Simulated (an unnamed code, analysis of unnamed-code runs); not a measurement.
## Mn on the Ga site in GaP: charge-transition level, HSE06 on PBE structures

Aim: the charge-transition level of the Mn on the Ga site in GaP, to be set beside the measurement. Set-up: HSE06 on PBE structures, 32-site cell, PBE lattice, 420 eV, k: 2x2x2 shifted 0.5 0.5 0.5 then the zone centre alone. The model is a cell of 32 host atoms with 1 Ga taken out and 1 Mn put in. The level is the Fermi energy at which two charge states have equal formation energy, after a correction for the images of the charge. Exact exchange opens the gap, stiffens bonds and lessens the self-interaction error, at many times the cost.

**The experiment.** (0/-1) level above the valence-band top: 0.4 eV, by temperature-dependent Hall effect (quoted in “Electronic structure of transition-atom impurities in GaP”, 1985, V. A. Singh and Alex Zunger, quoting earlier work (1976)). The runs below try to reproduce this.

Main program and level: unnamed code; plane-wave PAW DFT, PBE; relaxation of all atoms of a defect supercell.

Report form: the programs' logs are mostly left out.

In doubt: the hybrid run may have settled on a false gap or state (step 4), so the values of those runs are not to be relied on; a hybrid run on one k-point (steps 4, 5), which bears on gaps, levels and energies.

## (1) Starting point

The cell holds 32 atoms: 15 Ga, 1 Mn and 16 P. Cell: a = 9.535 Å, b = 9.535 Å, c = 9.535 Å, α = 109.5°, β = 109.5°, γ = 109.5°. It derives from GaP (space group F-43m). Nearest the centre at fractional (0.250, 0.500, 0.250): Mn7 at 0.00 Å, P28 at 2.38 Å, P19 at 2.38 Å, P23 at 2.38 Å, P22 at 2.38 Å, Ga1 at 3.89 Å, Ga8 at 3.89 Å, Ga4 at 3.89 Å.

The host's primitive cell comes from a first run (plane-wave PAW DFT, PBE; relaxation of the host's cell and atoms): vectors of 3.893, 3.893 and 3.893 Å. That is 20.86 Å³ an atom, 3.0 % over the diffraction cell's volume. The supercell is built on it.

## (2) Relaxation, charge 0

Every later number rests on the structure around the defect, so the atoms are relaxed at the host's lattice first.

File relax0/input.yaml:

```yaml
relax:
  f_tol: 0.02
  max_steps: 80
  random_displacement: { amplitude: 0.05, seed: 23 }
crystal:
  lattice:
    - [-5.50512848, 5.50512848, -5.50512848]
    - [5.50512848, 5.50512848, 5.50512848]
    - [5.50512848, -5.50512848, -5.50512848]
  atoms:
    - { symbol: Ga, position: [0.0, 0.0, 0.0] }
    - { symbol: Ga, position: [0.0, 0.25, 0.75] }
    - { symbol: Ga, position: [0.0, 0.5, 0.5] }
    - { symbol: Ga, position: [0.0, 0.75, 0.25] }
    - { symbol: Ga, position: [0.25, 0.0, 0.75] }
    - { symbol: Ga, position: [0.25, 0.25, 0.5] }
    - { symbol: Mn, position: [0.25, 0.5, 0.25], spin: 4.0 }
    - { symbol: Ga, position: [0.25, 0.75, 0.0] }
    - { symbol: Ga, position: [0.5, 0.0, 0.5] }
    - { symbol: Ga, position: [0.5, 0.25, 0.25] }
    - { symbol: Ga, position: [0.5, 0.5, 0.0] }
    - { symbol: Ga, position: [0.5, 0.75, 0.75] }
    - { symbol: Ga, position: [0.75, 0.0, 0.25] }
    - { symbol: Ga, position: [0.75, 0.25, 0.0] }
    - { symbol: Ga, position: [0.75, 0.5, 0.75] }
    - { symbol: Ga, position: [0.75, 0.75, 0.5] }
    - { symbol: P, position: [0.0, 0.0, 0.75] }
    - { symbol: P, position: [0.0, 0.25, 0.5] }
    - { symbol: P, position: [0.0, 0.5, 0.25] }
    - { symbol: P, position: [0.0, 0.75, 0.0] }
    - { symbol: P, position: [0.25, 0.0, 0.5] }
    - { symbol: P, position: [0.25, 0.25, 0.25] }
    - { symbol: P, position: [0.25, 0.5, 0.0] }
    - { symbol: P, position: [0.25, 0.75, 0.75] }
    - { symbol: P, position: [0.5, 0.0, 0.25] }
    - { symbol: P, position: [0.5, 0.25, 0.0] }
    - { symbol: P, position: [0.5, 0.5, 0.75] }
    - { symbol: P, position: [0.5, 0.75, 0.5] }
    - { symbol: P, position: [0.75, 0.0, 0.0] }
    - { symbol: P, position: [0.75, 0.25, 0.75] }
    - { symbol: P, position: [0.75, 0.5, 0.5] }
    - { symbol: P, position: [0.75, 0.75, 0.25] }
  host:
    repeats: [1, 1, 1]
    atoms:
      - { symbol: Ga, position: [0.0, 0.0, 0.0] }
      - { symbol: Ga, position: [0.0, 0.25, 0.75] }
      # ... 30 more atoms of the perfect host
basis:
  ecutwfc: 420
  xc_grid: 2
hamiltonian:
  xc: pbe
kpoints:
  mp_grid: { grid: [2, 2, 2], shift: [0.5, 0.5, 0.5] }
magnetization:
  spin_polarized: true
  initial_magnetization: 4
  spin_locking: { lock_magnetization: hard }
scf:
  occupations: { method: fermi_dirac, width: 0.01 }
  max_iter: 120
output:
  forces: true
  charged_corrections:
    epsilon: 10.62
    static_epsilon: 12.85
    defect_position: [0.25, 0.5, 0.25]
checkpoint:
  write: "../relax0.run"
  compress: false
  write_wavefunctions: true
  write_every: 100000
```

Run with:

```
dft run input.yaml --threads 4 --pin off --max-ram 7536MiB --backend cpu --events-out ev --progress --plain --runs-dir out
```

The job ended after 4.7 min (4 threads of Arm Neoverse V1, shared host; peak memory 2.9 GiB).

Step by step:

```csv
step,energy less that of the first step (eV),largest force component (eV/Å)
1,0.0000,0.8858
2,-0.3932,0.3564
3,-0.4494,0.0209
4,-0.4478,0.0631
5,-0.4498,0.0045
```

Relaxation step 4 was tried and not accepted.

The atoms that moved most (Å, from the sites as typed, ahead of the random displacement, the mean shift of all atoms taken out):

```csv
atom,dx,dy,dz,length
P28,-0.007,-0.031,0.007,0.033
P22,0.007,0.031,0.007,0.033
P19,-0.007,0.031,-0.007,0.033
P23,0.007,-0.031,-0.007,0.032
Ga6,-0.004,0.013,0.004,0.014
Ga9,-0.004,-0.013,-0.004,0.014
Ga11,0.005,-0.013,0.004,0.014
P29,0.008,0.010,-0.007,0.014
```

The relaxed structure:

```xyz
32
Lattice="-5.5051 5.5051 -5.5051 5.5051 5.5051 5.5051 5.5051 -5.5051 -5.5051" Properties=species:S:1:pos:R:3 pbc="T T T"
Ga    0.0009    0.0104   -0.0116
Ga    5.4930   -2.7496   -2.7512
Ga    5.4976    0.0103   -0.0034
Ga    5.5107    2.7453    2.7538
Ga    2.7492   -2.7546   -5.5130
Ga    2.7451    0.0110   -2.7559
Mn    2.7492    2.7504   -0.0075
Ga    2.7451    5.4906    2.7405
Ga   -0.0074   -0.0152   -5.5170
Ga   -0.0121    2.7455   -2.7691
Ga    0.0013    5.4901   -0.0035
Ga    5.5107    2.7557   -2.7693
Ga   -2.7556    2.7506   -5.5129
Ga   -2.7514    5.5159   -2.7645
Ga    2.7495    2.7504   -5.5127
Ga    2.7537    5.4904   -2.7560
P     4.1244   -4.1297   -4.1333
P     4.1182   -1.3686   -1.3767
P     4.1186    1.4052    1.3614
P     4.1287    4.1259    4.1221
P     1.3743   -1.3794   -4.1331
P     1.3798    1.4053   -1.3767
P     1.3799    4.0958    1.3616
P     6.8790    1.3752   -1.3872
P    -1.3867    1.3645   -4.1439
P    -1.3806    4.1258   -1.3872
P     4.1292    1.3749   -4.1379
P     4.1184    4.0953   -1.3768
P    -4.1245    4.1364   -4.1439
P     1.3700    1.3751   -6.8878
P     1.3699    4.1258   -4.1379
P     1.3808    6.8698   -1.3767
```

Neighbours of Mn7 at the end:

```csv
atom,distance (Å)
P28,2.358
P19,2.358
P22,2.358
P23,2.358
Ga11,3.880
Ga14,3.880
Ga6,3.880
Ga9,3.881
Ga8,3.881
Ga1,3.881
Ga3,3.881
Ga16,3.881
Ga2,3.905
Ga4,3.905
Ga10,3.905
Ga12,3.906
```

Read from the output:

```yaml
free_energy: -72747.2773 eV
smearing_term_ts: 0.003726 eV
total_moment: 4 μB
integral_of_the_absolute_spin_density: 4.418 μB
spin_contamination: 0.2891
```

The relaxation ends 14 meV an atom lower than the displaced start, with a largest force component of 0.0045 eV/Å.

## (3) Relaxation, charge −1

The input displaces the atoms at random before the relaxation, so that it can leave a symmetric saddle if there is one.

File relax1/input.yaml:

```yaml
relax:
  f_tol: 0.02
  max_steps: 80
  random_displacement: { amplitude: 0.05, seed: 23 }
crystal:
  lattice:
    - [-5.50512848, 5.50512848, -5.50512848]
    - [5.50512848, 5.50512848, 5.50512848]
    - [5.50512848, -5.50512848, -5.50512848]
  atoms:
    - { symbol: Ga, position: [0.0, 0.0, 0.0] }
    - { symbol: Ga, position: [0.0, 0.25, 0.75] }
[... 1 atom line left out ...]
    - { symbol: Ga, position: [0.0, 0.75, 0.25] }
[... 2 atom lines left out ...]
    - { symbol: Mn, position: [0.25, 0.5, 0.25], spin: 5.0 }
    - { symbol: Ga, position: [0.25, 0.75, 0.0] }
    - { symbol: Ga, position: [0.5, 0.0, 0.5] }
[... 2 atom lines left out ...]
    - { symbol: Ga, position: [0.5, 0.75, 0.75] }
[... 1 atom line left out ...]
    - { symbol: Ga, position: [0.75, 0.25, 0.0] }
[... 4 atom lines left out ...]
    - { symbol: P, position: [0.0, 0.5, 0.25] }
[... 2 atom lines left out ...]
    - { symbol: P, position: [0.25, 0.25, 0.25] }
    - { symbol: P, position: [0.25, 0.5, 0.0] }
[... 4 atom lines left out ...]
    - { symbol: P, position: [0.5, 0.75, 0.5] }
[... 3 atom lines left out ...]
    - { symbol: P, position: [0.75, 0.75, 0.25] }
  host:
    repeats: [1, 1, 1]
    atoms:
      - { symbol: Ga, position: [0.0, 0.0, 0.0] }
      - { symbol: Ga, position: [0.0, 0.25, 0.75] }
      # ... 30 more atoms of the perfect host
total_charge: -1
basis:
  ecutwfc: 420
  xc_grid: 2
hamiltonian:
  xc: pbe
kpoints:
  mp_grid: { grid: [2, 2, 2], shift: [0.5, 0.5, 0.5] }
magnetization:
  spin_polarized: true
  initial_magnetization: 5
  spin_locking: { lock_magnetization: hard }
scf:
  occupations: { method: fermi_dirac, width: 0.01 }
  max_iter: 120
output:
  forces: true
  charged_corrections:
    epsilon: 10.62
    static_epsilon: 12.85
    defect_position: [0.25, 0.5, 0.25]
checkpoint:
  write: "../relax1.run"
  compress: false
  write_wavefunctions: true
  write_every: 100000
```

The job ended after 3.3 min (4 threads; peak memory 2.9 GiB).

Relaxation path:

```csv
step,energy less that of the first step (eV),largest force component (eV/Å)
1,0.0000,0.8484
2,-0.4040,0.3272
3,-0.4577,0.0061
4,-0.4577,0.0061
```

The atoms that moved most (Å, from the sites as typed, ahead of the random displacement, the mean shift of all atoms taken out):

```csv
atom,dx,dy,dz,length
Ga14,0.028,0.006,-0.005,0.029
Ga1,0.003,0.002,-0.028,0.029
Ga12,-0.003,0.028,0.004,0.028
Ga16,0.028,-0.002,0.005,0.028
Ga10,0.004,-0.028,0.004,0.028
Ga9,-0.004,-0.006,-0.027,0.028
Ga2,0.004,0.027,-0.003,0.027
Ga11,0.003,-0.005,0.027,0.027
```

The relaxed structure:

```xyz
32
Lattice="-5.5051 5.5051 -5.5051 5.5051 5.5051 5.5051 5.5051 -5.5051 -5.5051" Properties=species:S:1:pos:R:3 pbc="T T T"
Ga   -0.0004    0.0001   -0.0360
Ga    5.5060   -2.7279   -2.7635
Ga    5.4994    0.0008    0.0190
Ga    5.4982    2.7238    2.7412
Ga    2.7495   -2.7548   -5.5121
Ga    2.7242    0.0028   -2.7567
Mn    2.7472    2.7501   -0.0072
Ga    2.7227    5.5012    2.7406
Ga   -0.0070   -0.0082   -5.5394
Ga    0.0004    2.7229   -2.7563
Ga   -0.0001    5.4980    0.0189
Ga    5.4988    2.7785   -2.7566
Ga   -2.7563    2.7504   -5.5131
Ga   -2.7280    5.5086   -2.7649
Ga    2.7478    2.7507   -5.5122
Ga    2.7770    5.5006   -2.7556
P     4.1335   -4.1240   -4.1439
P     4.1186   -1.3715   -1.3765
P     4.1279    1.3737    1.3685
P     4.1169    4.1189    4.1135
P     1.3670   -1.3854   -4.1425
P     1.3715    1.3721   -1.3854
P     1.3717    4.1285    1.3706
P     6.8713    1.3819   -1.3765
P    -1.3862    1.3673   -4.1448
P    -1.3731    4.1193   -1.3773
P     4.1191    1.3823   -4.1302
P     4.1257    4.1267   -1.3847
P    -4.1244    4.1345   -4.1438
P     1.3797    1.3804   -6.8957
P     1.3805    4.1198   -4.1281
P     1.3798    6.8721   -1.3765
```

Neighbours of Mn7 at the end:

```csv
atom,distance (Å)
P23,2.385
P22,2.386
P28,2.386
P19,2.386
Ga14,3.885
Ga2,3.886
Ga11,3.886
Ga10,3.886
Ga6,3.887
Ga1,3.887
Ga9,3.888
Ga8,3.888
Ga16,3.888
Ga4,3.889
Ga12,3.890
Ga3,3.890
```

Numbers from this step:

```
free energy                           : -72740.3544 eV
total moment                          : 5 μB
integral of the absolute spin density : 5.086 μB
spin contamination                    : 0.03050
```

The relaxation ends 14 meV an atom lower than the displaced start, with a largest force component of 0.0061 eV/Å.

## (4) Single point, charge 0

The relaxed structure is kept, and the final numbers are taken at the final level and k-points.

This step: plane-wave PAW DFT, HSE06; single point of a defect supercell on the structure relaxed with PBE.

File point0/input.yaml:

```yaml
crystal:
  lattice:
    - [-5.50512848, 5.50512848, -5.50512848]
    - [5.50512848, 5.50512848, 5.50512848]
    - [5.50512848, -5.50512848, -5.50512848]
  atoms:
    - { symbol: Ga, position: [0.002001926, 0.001029674, 0.0011437] }
    - { symbol: Ga, position: [0.00014734, 0.249173685, 0.748775922] }
    - { symbol: Ga, position: [0.001248131, 0.500248651, 0.499625764] }
[... 3 atom lines left out ...]
    - { symbol: Mn, position: [0.250481625, 0.49949437, 0.250374364], spin: 4.0 }
    - { symbol: Ga, position: [0.249773953, 0.747997144, 0.000412865] }
    - { symbol: Ga, position: [0.499693741, -0.002056038, 0.500399114] }
[... 1 atom line left out ...]
    - { symbol: Ga, position: [0.498950431, 0.498749501, 0.000437709] }
[... 2 atom lines left out ...]
    - { symbol: Ga, position: [0.752065509, 0.251087845, 0.001192289] }
[... 1 atom line left out ...]
    - { symbol: Ga, position: [0.748969003, 0.748763114, 0.500415397] }
[... 2 atom lines left out ...]
    - { symbol: P, position: [0.003978788, 0.501697269, 0.250427771] }
[... 2 atom lines left out ...]
    - { symbol: P, position: [0.252670981, 0.252953394, 0.250362356] }
    - { symbol: P, position: [0.24832489, 0.497325553, 0.001659864] }
[... 4 atom lines left out ...]
    - { symbol: P, position: [0.497000206, 0.746007447, 0.499093701] }
[... 3 atom lines left out ...]
    - { symbol: P, position: [0.748984889, 0.749357034, 0.250447154] }
  host:
    repeats: [1, 1, 1]
    atoms:
      - { symbol: Ga, position: [0.0, 0.0, 0.0] }
      - { symbol: Ga, position: [0.0, 0.25, 0.75] }
      # ... 30 more atoms of the perfect host
basis:
  ecutwfc: 420
  xc_grid: 2
hamiltonian:
  xc: hse06
kpoints:
  mp_grid: { grid: [1, 1, 1] }
magnetization:
  spin_polarized: true
  initial_magnetization: 4
  spin_locking: { lock_magnetization: hard }
scf:
  occupations: { method: fermi_dirac, width: 0.01 }
  max_iter: 120
output:
  forces: true
  charged_corrections:
    epsilon: 10.62
    static_epsilon: 12.85
    defect_position: [0.25, 0.5, 0.25]
  eigenvalues: true
checkpoint:
  read: "../relax0.run"
  write: "../point0.run"
  compress: false
  write_wavefunctions: true
  write_every: 100000
```

Run time: 2.7 min. Hardware: 4 threads; peak memory 1.7 GiB; 10 min of CPU time.

Read from the output:

* free energy: -72760.5342 eV
* total moment: 4 μB
* integral of the absolute spin density: 5.417 μB
* spin contamination: 0.6226

## (5) Single point, charge −1

This step: plane-wave PAW DFT, HSE06; single point of a defect supercell on the structure relaxed with PBE.

File point1/input.yaml:

```yaml
crystal:
  lattice:
    - [-5.50512848, 5.50512848, -5.50512848]
    - [5.50512848, 5.50512848, 5.50512848]
    - [5.50512848, -5.50512848, -5.50512848]
  atoms:
    - { symbol: Ga, position: [0.003277776, -2.3931e-05, 0.003236343] }
    - { symbol: Ga, position: [0.003234139, 0.252320936, 0.75107603] }
    - { symbol: Ga, position: [-0.001651713, 0.499545125, 0.497754031] }
    - { symbol: Ga, position: [-0.001577022, 0.746753231, 0.250403417] }
[... 2 atom lines left out ...]
    - { symbol: Mn, position: [0.250431504, 0.499287084, 0.250161262], spin: 5.0 }
    - { symbol: Ga, position: [0.250726195, 0.746928656, -0.001624855] }
    - { symbol: Ga, position: [0.502373179, -0.001373729, 0.502481212] }
[... 1 atom line left out ...]
    - { symbol: Ga, position: [0.497633363, 0.49933957, -0.001730483] }
[... 2 atom lines left out ...]
    - { symbol: Ga, position: [0.751432092, 0.252540859, 0.003348552] }
[... 4 atom lines left out ...]
    - { symbol: P, position: [0.000476749, 0.499686674, 0.250624464] }
[... 2 atom lines left out ...]
    - { symbol: P, position: [0.250442269, 0.249183587, 0.250393371] }
    - { symbol: P, position: [0.250481618, 0.499553841, 9.6639e-05] }
[... 4 atom lines left out ...]
    - { symbol: P, position: [0.500570818, 0.749524212, 0.500480777] }
[... 3 atom lines left out ...]
    - { symbol: P, position: [0.749174544, 0.749476268, 0.250333821] }
  host:
    repeats: [1, 1, 1]
    atoms:
      - { symbol: Ga, position: [0.0, 0.0, 0.0] }
      - { symbol: Ga, position: [0.0, 0.25, 0.75] }
      # ... 30 more atoms of the perfect host
total_charge: -1
basis:
  ecutwfc: 420
  xc_grid: 2
hamiltonian:
  xc: hse06
kpoints:
  mp_grid: { grid: [1, 1, 1] }
magnetization:
  spin_polarized: true
  initial_magnetization: 5
  spin_locking: { lock_magnetization: hard }
scf:
  occupations: { method: fermi_dirac, width: 0.01 }
  max_iter: 120
output:
  forces: true
  charged_corrections:
    epsilon: 10.62
    static_epsilon: 12.85
    defect_position: [0.25, 0.5, 0.25]
  eigenvalues: true
checkpoint:
  read: "../relax1.run"
  write: "../point1.run"
  compress: false
  write_wavefunctions: true
  write_every: 100000
```

Wall time 1.9 min (4 threads); peak memory 1.7 GiB; 7 min of CPU time.

Read from the output:

- free energy: -72753.6742 eV
- total moment: 5 μB
- integral of the absolute spin density: 5.284 μB
- spin contamination: 0.05714

## (6) Charge-transition levels

A charged cell feels its images and has its own zero of potential; this step corrects both and places the level between the host's band edges.

This step: place-levels on HSE06 runs: charge-transition levels with image-charge correction and potential alignment at the atomic sites.

File levels.yaml:

```yaml
host:
  run: host.point.run
states: [point0.run, point1.run]
geometry_from:
  point0.run: relax0.run
  point1.run: relax1.run
```

Run with:

```
dft place-levels levels.yaml -- --threads 4 --pin off --max-ram 7536MiB
```

It took 0.83 s on 4 threads.

This step gave:

* gap: 2.388 eV

## (7) What came out

```json
{
 "static dielectric constant used": "12.8",
 "band gap of the host": "2.39 eV",
 "(0/-1) level above the valence-band top": "0.73 eV",
 "time of the whole chain": "14 min on 4 threads"
}
```

What this shows: (0/-1) level above the valence-band top: computed 0.73 eV, measured 0.4 eV; 0.33 eV above the measurement. The level is counted in a gap of 2.39 eV, and the correction is screened by a dielectric constant of 12.8 from a linear-response run on the host (PBE). The total moment is locked at the high-spin value, which doesn't force the spin onto the d shell; spin-orbit coupling, which lowers the gap of these hosts' heavier members, is left out. Limits: the total moment of each charge state is locked at an assumed value; the band edges were read at the supercell's own k-points, which can miss the true edges by tenths of an eV; the zone centre alone is a coarse sampling for this cell; the structure comes from another functional than the final numbers.

[Logs are printed without paths, hosts, clocks, repeated set-up lines and the standing remarks that a program may print on its own settings, such as how far it seeks lower states.]

[Hosts, paths, dates, database ids (printed as entryN), source tags and the programs' standing remarks are cut or masked in the printed files.]

[For some hosts the program warned that the k-mesh of the response run may be too coarse for force constants and the static dielectric constant; such warnings are not shown here.]
